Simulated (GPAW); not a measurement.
**V K-edge XANES of SrVO3 (Pm-3m)**

What does one-electron theory with a core hole give for the V K edge of SrVO3 (Pm-3m)?

Method: X-ray absorption from dipole matrix elements to empty bands, plane-wave PAW PBE, in GPAW 26.7.0.

This is a report of a sequence of runs, with most program output left out.

### Step 1. Set-up

It takes space group Pm-3m (No. 221, cubic). Conventional cell: a = 3.841 Å, b = 3.841 Å, c = 3.841 Å, α = 90.00°, β = 90.00°, γ = 90.00°. Nearest to Sr lie 12 O at 2.72 Å. Nearest to V lie 6 O at 1.92 Å. O has 2 V at 1.92 Å and 4 Sr at 2.72 Å nearest. Farther neighbours and most contacts between anions are not listed.

As a file:

```cif
data_structure
_symmetry_space_group_name_H-M 'P 1'
_symmetry_Int_Tables_number 1
_cell_length_a 3.8409
_cell_length_b 3.8409
_cell_length_c 3.8409
_cell_angle_alpha 90.000
_cell_angle_beta 90.000
_cell_angle_gamma 90.000
_cell_volume 56.66
loop_
_atom_site_label
_atom_site_type_symbol
_atom_site_fract_x
_atom_site_fract_y
_atom_site_fract_z
_atom_site_occupancy
Sr1 Sr 0.50000 0.50000 0.50000 1
V2 V 0.00000 0.00000 0.00000 1
O3 O 0.00000 0.00000 0.50000 1
O4 O 0.00000 0.50000 0.00000 1
O5 O 0.50000 0.00000 0.00000 1
```

### Step 2. Ground state of the crystal

The ground state comes first: it tells whether the system has a gap, which decides how the excited electron is treated.

Contents of scf.py:

```python
import numpy as np
from ase import Atoms
from ase.parallel import parprint, paropen
from gpaw import GPAW, PW, FermiDirac, Mixer, MixerDif, setup_paths
from gpaw.test import gen
setup_paths.insert(0, '.')
gen('V', name='nch1s', xcname='PBE', corehole=(1, 0, 0), write_xml=True)
from gpaw.mpi import world
world.barrier()

atoms = Atoms('SrVO3',
    cell=[[3.8409, 0, 0],
     [0, 3.8409, 0],
     [0, 0, 3.8409]],
    scaled_positions=[[0.5, 0.5, 0.5],
     [0, 0, 0],
     [0, 0, 0.5],
     [0, 0.5, 0],
     [0.5, 0, 0]],
    magmoms=[0.0, 2.0, 0.0, 0.0, 0.0],
    pbc=True)
atoms.calc = calc = GPAW(legacy_gpaw=True, mode=PW(500), xc='PBE', setups={1: 'nch1s'},
    kpts={'size': (7, 7, 7), 'gamma': True}, occupations=FermiDirac(0.05),
    charge=0, mixer=MixerDif(0.05, 8, 50), maxiter=150,
    convergence={'density': 0.0001}, txt='scf.txt')
energy = atoms.get_potential_energy() + calc.get_reference_energy()
ef = calc.get_fermi_level()
out = dict(energy=energy, fermi=ef, forces=atoms.get_forces().tolist(), magmoms=atoms.get_magnetic_moments().tolist())
parprint(f'all-electron energy {energy:.4f} eV, Fermi level {ef:.4f} eV')
ev = np.array([[calc.get_eigenvalues(k, s) for k in range(len(calc.get_ibz_k_points()))] for s in range(calc.get_number_of_spins())])
out['homo'], out['lumo'], out['counts'] = ev[ev < ef].max(), ev[ev > ef].min(), sorted(set((ev < ef).sum((0, 2)).tolist()))
out['filled'] = (ev[:, 0] < ef).sum(1).tolist()
import json
with paropen('out.json', 'w') as f:
    json.dump(out, f)
```

Run with:

```console
$ OMP_NUM_THREADS=1 mpirun -n 4 gpaw python scf.py
```

Run time: 12 s. Hardware: 4 MPI ranks of Arm Neoverse V2, shared host; peak memory 0.22 GiB.

The mesh shows no gap, so the system is treated as a metal and the core electron is put at the Fermi level (neutral cell).

### Step 3. Spectrum without a core hole, V atom 2

Without a hole the spectrum is the empty density of states of the right symmetry on the absorber, weighted by matrix elements. It needs only the small cell and serves as the baseline. The data set with a hole of occupation 0 only carries the core orbital.

The absorber has 6 O at 1.92 Å (octahedral, site symmetry m-3m).

Contents of xas.py:

```python
import numpy as np
from ase import Atoms
from ase.parallel import parprint, paropen
from gpaw import GPAW, PW, FermiDirac, Mixer, MixerDif, setup_paths
from gpaw.test import gen
setup_paths.insert(0, '.')
gen('V', name='nch1s', xcname='PBE', corehole=(1, 0, 0), write_xml=True)
from gpaw.mpi import world
world.barrier()

atoms = Atoms('SrVO3',
    cell=[[3.8409, 0, 0],
     [0, 3.8409, 0],
     [0, 0, 3.8409]],
    scaled_positions=[[0.5, 0.5, 0.5],
     [0, 0, 0],
     [0, 0, 0.5],
     [0, 0.5, 0],
     [0.5, 0, 0]],
    magmoms=[0.0, 2.0, 0.0, 0.0, 0.0],
    pbc=True)
atoms.calc = calc = GPAW(legacy_gpaw=True, mode=PW(500), xc='PBE', setups={1: 'nch1s'},
    kpts={'size': (9, 9, 9), 'gamma': True}, occupations=FermiDirac(0.1),
    charge=0, mixer=MixerDif(0.05, 8, 50), maxiter=150,
    convergence={'density': 0.0001}, txt='scf.txt')
energy = atoms.get_potential_energy() + calc.get_reference_energy()
ef = calc.get_fermi_level()
out = dict(energy=energy, fermi=ef, forces=atoms.get_forces().tolist(), magmoms=atoms.get_magnetic_moments().tolist())
parprint(f'all-electron energy {energy:.4f} eV, Fermi level {ef:.4f} eV')
ev = np.array([[calc.get_eigenvalues(k, s) for k in range(len(calc.get_ibz_k_points()))] for s in range(calc.get_number_of_spins())])
out['homo'], out['lumo'], out['counts'] = ev[ev < ef].max(), ev[ev > ef].min(), sorted(set((ev < ef).sum((0, 2)).tolist()))
out['filled'] = (ev[:, 0] < ef).sum(1).tolist()

from ase.units import Ha
from gpaw.xas import dipole_matrix_elements
nb = int(calc.get_number_of_electrons() / 2) + 42
top = nb
nscf = calc.fixed_density(kpts={'size': (7, 7, 7), 'gamma': True},
    convergence={'eigenstates': 1.0}, txt='nscf.txt')
nscf.diagonalize_full_hamiltonian(nbands=nb)
cell = atoms.cell.array
ops = [cell.T @ U.T @ np.linalg.inv(cell.T) for U in nscf.wfs.kd.symmetry.op_scc]
E = np.arange(-25, 34, 0.1)
fwhm = np.interp(E, [4, 25], [1.01, 3.5])
Y, X, zero, highest = 0, 0, 1e9, 1e9
for spin in range(nscf.get_number_of_spins()):
    wfs = nscf.wfs
    A = dipole_matrix_elements(wfs.setups[1])
    eps = np.zeros((wfs.kd.nibzkpts, nb))
    d = np.zeros((3, A.shape[1], wfs.kd.nibzkpts, nb), complex)
    for kpt in wfs.kpt_u:
        if kpt.s == spin and 1 in kpt.P_ani:
            eps[kpt.k] = kpt.eps_n * Ha
            d[:, :, kpt.k] = (kpt.weight * wfs.nspins / 2) ** 0.5 * np.inner(A, kpt.P_ani[1])
    world.sum(eps)
    world.sum(d)
    T = np.einsum('amkn,bmkn->abkn', d, d.conj()).real
    T = sum(np.einsum('ai,ijkn,bj->abkn', R, T, R) for R in ops) / len(ops)
    empty = eps > ef
    zero, highest = min(zero, eps[empty].min()), min(highest, eps[:, top - 1].min())
    lines = [(eps, T, empty)] if spin == 0 else lines + [(eps, T, empty)]
for eps, T, empty in lines:
    f = np.einsum('aakn->akn', T).reshape(3, -1)
    x = eps.ravel() - zero
    w = np.interp(x, E, fwhm) / 2.35482
    g = np.exp(-0.5 * ((E[:, None] - x) / w) ** 2) / (w * (2 * np.pi) ** 0.5)
    Y = Y + (f * empty.ravel()) @ g.T
    X = X + (f * ~empty.ravel()) @ g.T
out.update(E=E.round(2).tolist(), xas=Y.tolist(), xes=X.tolist(), zero=zero, valid=highest - zero, nk=len(eps), nb=nb)
for i in range(0, len(E), 10):
    parprint(f'{E[i]:7.2f}', *(f'{v:10.3e}' for v in Y[:, i]))
import json
with paropen('out.json', 'w') as f:
    json.dump(out, f)
```

Run with:

```console
$ OMP_NUM_THREADS=1 mpirun -n 4 gpaw python xas.py
```

Run time: 87 s. Hardware: 4 MPI ranks; peak memory 0.48 GiB.

The V K spectrum, V atom 2, no core hole (energy from the lowest empty level; intensity scaled to a mean of 1 over the first 20 eV):

```
E (eV)  intensity
  -2.0       0.00
  -1.5       0.00
  -1.0       0.00
  -0.5       0.00
   0.0       0.02
   0.5       0.04
   1.0       0.07
   1.5       0.16
   2.0       0.29
   2.5       0.35
   3.0       0.32
   3.5       0.35
   4.0       0.38
   4.5       0.28
   5.0       0.18
   5.5       0.14
   6.0       0.14
   6.5       0.11
   7.0       0.09
   7.5       0.07
   8.0       0.06
   8.5       0.06
   9.0       0.07
   9.5       0.08
  10.0       0.11
  10.5       0.20
  11.0       0.33
  11.5       0.54
  12.0       0.88
  12.5       1.39
  13.0       1.92
  13.5       2.32
  14.0       2.52
  14.5       2.57
  15.0       2.54
  15.5       2.47
  16.0       2.36
  16.5       2.24
  17.0       2.17
  17.5       2.17
  18.0       2.22
  18.5       2.27
  19.0       2.26
  19.5       2.20
  20.0       2.15
  20.5       2.16
  21.0       2.24
  21.5       2.36
  22.0       2.46
  22.5       2.51
  23.0       2.51
  23.5       2.47
  24.0       2.40
  24.5       2.29
  25.0       2.17
  25.5       2.02
  26.0       1.89
  26.5       1.79
  27.0       1.75
  27.5       1.78
  28.0       1.87
  28.5       2.00
  29.0       2.13
  29.5       2.23
  30.0       2.29
  30.5       2.28
  31.0       2.22
  31.5       2.12
  32.0       2.00
```

Main maxima below 30 eV (height): 3.9 eV (0.39), 14.5 eV (2.57), 18.7 eV (2.27) and 22.7 eV (2.52). A K edge sees empty p states. The first eV above the zero hold little dipole weight, as the lowest empty bands are of d character; the main edge, of 4p character, rises through 0.6 near 12 eV above the zero.

The same matrix elements for filled bands give the V K emission of V atom 2 (ground-state approximation; energy from the lowest empty level, largest value 1):

```
E (eV)  emission
-24.00      0.00
-23.25      0.00
-22.50      0.00
-21.75      0.00
-21.00      0.00
-20.25      0.07
-19.50      0.38
-18.75      0.65
-18.00      0.09
-17.25      0.01
-16.50      0.05
-15.75      0.01
-15.00      0.00
-14.25      0.00
-13.50      0.00
-12.75      0.00
-12.00      0.00
-11.25      0.00
-10.50      0.00
 -9.75      0.00
 -9.00      0.00
 -8.25      0.00
 -7.50      0.04
 -6.75      0.28
 -6.00      0.83
 -5.25      0.79
 -4.50      0.28
 -3.75      0.23
 -3.00      0.14
 -2.25      0.02
 -1.50      0.00
 -0.75      0.00
  0.00      0.00
  0.75      0.00
  1.50      0.00
  2.25      0.00
  3.00      0.00
```

Emission maxima: -19.0 eV (0.70) and -5.6 eV (1.00).

### Step 4. Reference energy of the supercell

The photon energy needs a difference of total energies, so the cell and mesh of the coming hole run are first run without a hole.

scf.py: that of step 2 with these lines changed.

```diff
@@ -10,15 +10,30 @@
 
-atoms = Atoms('SrVO3',
-    cell=[[3.8409, 0, 0],
-     [0, 3.8409, 0],
-     [0, 0, 3.8409]],
-    scaled_positions=[[0.5, 0.5, 0.5],
+atoms = Atoms('Sr4V4O12',
+    cell=[[3.8409, 3.8409, 3.8409],
+     [-3.8409, 3.8409, -3.8409],
+     [-3.8409, 3.8409, 3.8409]],
+    scaled_positions=[[0.5, 0, 0],
+     [0, 0.5, 0],
+     [0.5, 0.5, 0.5],
+     [0, 0, 0.5],
      [0, 0, 0],
-     [0, 0, 0.5],
-     [0, 0.5, 0],
-     [0.5, 0, 0]],
-    magmoms=[0.0, 2.0, 0.0, 0.0, 0.0],
+     [0.5, 0.5, 0],
+     [0, 0.5, 0.5],
+     [0.5, 0, 0.5],
+     [0, 0.75, 0.25],
+     [0.5, 0.25, 0.25],
+     [0, 0.25, 0.75],
+     [0.5, 0.75, 0.75],
+     [0.25, 0.25, 0],
+     [0.75, 0.75, 0],
+     [0.25, 0.75, 0.5],
+     [0.75, 0.25, 0.5],
+     [0.25, 0, 0.75],
+     [0.75, 0.5, 0.75],
+     [0.25, 0.5, 0.25],
+     [0.75, 0, 0.25]],
+    magmoms=[0.0, 0.0, 0.0, 0.0, 2.0, 2.0, 2.0, 2.0, 0.0, 0.0, 0.0, 0.0, 0.0, 0.0, 0.0, 0.0, 0.0, 0.0, 0.0, 0.0],
     pbc=True)
-atoms.calc = calc = GPAW(legacy_gpaw=True, mode=PW(500), xc='PBE', setups={1: 'nch1s'},
-    kpts={'size': (7, 7, 7), 'gamma': True}, occupations=FermiDirac(0.05),
+atoms.calc = calc = GPAW(legacy_gpaw=True, mode=PW(500), xc='PBE', setups={4: 'nch1s'},
+    kpts={'size': (5, 5, 5), 'gamma': True}, occupations=FermiDirac(0.1),
     charge=0, mixer=MixerDif(0.05, 8, 50), maxiter=150,
```

Run with:

```console
$ OMP_NUM_THREADS=1 mpirun -n 4 gpaw python scf.py
```

The job ended after 2.8 min (4 MPI ranks; peak memory 0.4 GiB).

Reference energy: -473911.588 eV with the cores included.

### Step 5. Spectrum with XCH, V atom 2

The holes are 6.7 Å apart. In GPAW the data set carries the hole's charge, so charge=0 means a charged cell and charge=-1 a neutral one. The excited electron is kept in the cell, where it fills the lowest empty states and screens the hole. After the field has converged, empty bands are computed with the density fixed and the dipole matrix elements are summed.

xas.py: that of step 3 with these lines changed.

```diff
@@ -6,3 +6,3 @@
 setup_paths.insert(0, '.')
-gen('V', name='nch1s', xcname='PBE', corehole=(1, 0, 0), write_xml=True)
+gen('V', name='fch1s', xcname='PBE', corehole=(1, 0, 1), write_xml=True)
 from gpaw.mpi import world
@@ -10,16 +10,31 @@
 
-atoms = Atoms('SrVO3',
-    cell=[[3.8409, 0, 0],
-     [0, 3.8409, 0],
-     [0, 0, 3.8409]],
-    scaled_positions=[[0.5, 0.5, 0.5],
+atoms = Atoms('Sr4V4O12',
+    cell=[[3.8409, 3.8409, 3.8409],
+     [-3.8409, 3.8409, -3.8409],
+     [-3.8409, 3.8409, 3.8409]],
+    scaled_positions=[[0.5, 0, 0],
+     [0, 0.5, 0],
+     [0.5, 0.5, 0.5],
+     [0, 0, 0.5],
      [0, 0, 0],
-     [0, 0, 0.5],
-     [0, 0.5, 0],
-     [0.5, 0, 0]],
-    magmoms=[0.0, 2.0, 0.0, 0.0, 0.0],
+     [0.5, 0.5, 0],
+     [0, 0.5, 0.5],
+     [0.5, 0, 0.5],
+     [0, 0.75, 0.25],
+     [0.5, 0.25, 0.25],
+     [0, 0.25, 0.75],
+     [0.5, 0.75, 0.75],
+     [0.25, 0.25, 0],
+     [0.75, 0.75, 0],
+     [0.25, 0.75, 0.5],
+     [0.75, 0.25, 0.5],
+     [0.25, 0, 0.75],
+     [0.75, 0.5, 0.75],
+     [0.25, 0.5, 0.25],
+     [0.75, 0, 0.25]],
+    magmoms=[0.0, 0.0, 0.0, 0.0, 2.0, 2.0, 2.0, 2.0, 0.0, 0.0, 0.0, 0.0, 0.0, 0.0, 0.0, 0.0, 0.0, 0.0, 0.0, 0.0],
     pbc=True)
-atoms.calc = calc = GPAW(legacy_gpaw=True, mode=PW(500), xc='PBE', setups={1: 'nch1s'},
-    kpts={'size': (9, 9, 9), 'gamma': True}, occupations=FermiDirac(0.1),
-    charge=0, mixer=MixerDif(0.05, 8, 50), maxiter=150,
+atoms.calc = calc = GPAW(legacy_gpaw=True, mode=PW(500), xc='PBE', setups={4: 'fch1s'},
+    kpts={'size': (5, 5, 5), 'gamma': True}, occupations=FermiDirac(0.1),
+    charge=-1, mixer=MixerDif(0.05, 8, 50), maxiter=150,
     convergence={'density': 0.0001}, txt='scf.txt')
@@ -35,10 +50,9 @@
 from gpaw.xas import dipole_matrix_elements
-nb = int(calc.get_number_of_electrons() / 2) + 42
-top = nb
-nscf = calc.fixed_density(kpts={'size': (7, 7, 7), 'gamma': True},
-    convergence={'eigenstates': 1.0}, txt='nscf.txt')
-nscf.diagonalize_full_hamiltonian(nbands=nb)
+nb = int(calc.get_number_of_electrons() / 2) + 157
+top, nb = nb, nb + 8 + nb // 12
+nscf = calc.fixed_density(kpts={'size': (5, 5, 5), 'gamma': True}, nbands=nb,
+    convergence={'bands': top, 'eigenstates': 1e-5}, maxiter=60, txt='nscf.txt')
 cell = atoms.cell.array
 ops = [cell.T @ U.T @ np.linalg.inv(cell.T) for U in nscf.wfs.kd.symmetry.op_scc]
-E = np.arange(-25, 34, 0.1)
+E = np.arange(-6, 34, 0.1)
 fwhm = np.interp(E, [4, 25], [1.01, 3.5])
@@ -47,3 +61,3 @@
     wfs = nscf.wfs
-    A = dipole_matrix_elements(wfs.setups[1])
+    A = dipole_matrix_elements(wfs.setups[4])
     eps = np.zeros((wfs.kd.nibzkpts, nb))
@@ -51,5 +65,5 @@
     for kpt in wfs.kpt_u:
-        if kpt.s == spin and 1 in kpt.P_ani:
+        if kpt.s == spin and 4 in kpt.P_ani:
             eps[kpt.k] = kpt.eps_n * Ha
-            d[:, :, kpt.k] = (kpt.weight * wfs.nspins / 2) ** 0.5 * np.inner(A, kpt.P_ani[1])
+            d[:, :, kpt.k] = (kpt.weight * wfs.nspins / 2) ** 0.5 * np.inner(A, kpt.P_ani[4])
     world.sum(eps)
```

Run with:

```console
$ OMP_NUM_THREADS=1 mpirun -n 4 gpaw python xas.py
```

Elapsed: 7.4 min, on 4 MPI ranks; peak memory 0.65 GiB; 29 min of CPU time.

The V K spectrum, V atom 2, excited-electron core hole (neutral cell) (energy from the lowest empty level; intensity scaled to a mean of 1 over the first 20 eV):

```
E (eV)  intensity
  -2.0       0.00
  -1.5       0.00
  -1.0       0.00
  -0.5       0.00
   0.0       0.01
   0.5       0.03
   1.0       0.08
   1.5       0.15
   2.0       0.21
   2.5       0.23
   3.0       0.26
   3.5       0.36
   4.0       0.41
   4.5       0.34
   5.0       0.20
   5.5       0.12
   6.0       0.12
   6.5       0.12
   7.0       0.10
   7.5       0.08
   8.0       0.07
   8.5       0.06
   9.0       0.06
   9.5       0.07
  10.0       0.09
  10.5       0.14
  11.0       0.24
  11.5       0.41
  12.0       0.69
  12.5       1.11
  13.0       1.65
  13.5       2.19
  14.0       2.58
  14.5       2.76
  15.0       2.78
  15.5       2.72
  16.0       2.60
  16.5       2.45
  17.0       2.31
  17.5       2.23
  18.0       2.22
  18.5       2.25
  19.0       2.25
  19.5       2.21
  20.0       2.15
  20.5       2.13
  21.0       2.17
  21.5       2.26
  22.0       2.38
  22.5       2.46
  23.0       2.47
  23.5       2.43
  24.0       2.34
  24.5       2.22
  25.0       2.09
  25.5       1.94
  26.0       1.80
  26.5       1.68
  27.0       1.62
  27.5       1.62
  28.0       1.69
  28.5       1.79
  29.0       1.91
  29.5       2.00
  30.0       2.06
  30.5       2.08
  31.0       2.04
  31.5       1.95
  32.0       1.84
```

Main maxima below 30 eV (height): 4.0 eV (0.41), 14.9 eV (2.79) and 22.9 eV (2.48). 

The total-energy difference is 5461.37 eV.

### Step 6. Spectrum with HCH, V atom 2

The holes are 6.7 Å apart. The data set carries half a charge, which charge=0 leaves uncompensated but for the background. Half a hole is Slater's transition state, a compromise that weakens the attraction. After the field has converged, empty bands are computed with the density fixed and the dipole matrix elements are summed.

Changed against the first core-hole run: core hole from full to half.

xas.py: that of step 5 with these lines changed.

```diff
@@ -6,3 +6,3 @@
 setup_paths.insert(0, '.')
-gen('V', name='fch1s', xcname='PBE', corehole=(1, 0, 1), write_xml=True)
+gen('V', name='hch1s', xcname='PBE', corehole=(1, 0, 0.5), write_xml=True)
 from gpaw.mpi import world
@@ -36,5 +36,5 @@
     pbc=True)
-atoms.calc = calc = GPAW(legacy_gpaw=True, mode=PW(500), xc='PBE', setups={4: 'fch1s'},
+atoms.calc = calc = GPAW(legacy_gpaw=True, mode=PW(500), xc='PBE', setups={4: 'hch1s'},
     kpts={'size': (5, 5, 5), 'gamma': True}, occupations=FermiDirac(0.1),
-    charge=-1, mixer=MixerDif(0.05, 8, 50), maxiter=150,
+    charge=0, mixer=MixerDif(0.05, 8, 50), maxiter=150,
     convergence={'density': 0.0001}, txt='scf.txt')
```

Run time: 13 min. Hardware: 4 MPI ranks; peak memory 0.63 GiB; 52 min of CPU time.

```
E (eV)  first run  this run
  -2.0       0.00      0.00
  -1.0       0.00      0.00
   0.0       0.01      0.01
   1.0       0.08      0.06
   2.0       0.21      0.22
   3.0       0.26      0.29
   4.0       0.41      0.40
   5.0       0.20      0.22
   6.0       0.12      0.12
   7.0       0.10      0.13
   8.0       0.07      0.09
   9.0       0.06      0.07
  10.0       0.09      0.09
  11.0       0.24      0.20
  12.0       0.69      0.59
  13.0       1.65      1.46
  14.0       2.58      2.46
  15.0       2.78      2.79
  16.0       2.60      2.67
  17.0       2.31      2.41
  18.0       2.22      2.28
  19.0       2.25      2.32
  20.0       2.15      2.25
  21.0       2.17      2.21
  22.0       2.38      2.40
  23.0       2.47      2.56
  24.0       2.34      2.49
  25.0       2.09      2.27
  26.0       1.80      1.98
  27.0       1.62      1.75
  28.0       1.69      1.75
  29.0       1.91      1.97
  30.0       2.06      2.19
  31.0       2.04      2.22
  32.0       1.84      2.06
```

The scaled spectrum changes by 5 % r.m.s. The highest intensity below 24 eV goes from 14.9 eV (2.79) to 15.0 eV (2.79).

(Part 1 of 2 ends here.)

[Logs are printed without paths, hosts, clocks, repeated set-up lines and the standing remarks that a program may print on its own settings, such as how far it seeks lower states.]

[Hosts, paths, dates, database ids (printed as entryN), source tags and the programs' standing remarks are cut or masked in the printed files.]

[Lists of maxima count a maximum above −3 eV only where it reaches 4 % of the highest in the window and stands out from its surroundings by 2 % of it (1.5 % where it reaches 55 %); shoulders and weaker maxima are passed over, and of the rest the first, up to two pre-edge ones and the few strongest are named.]
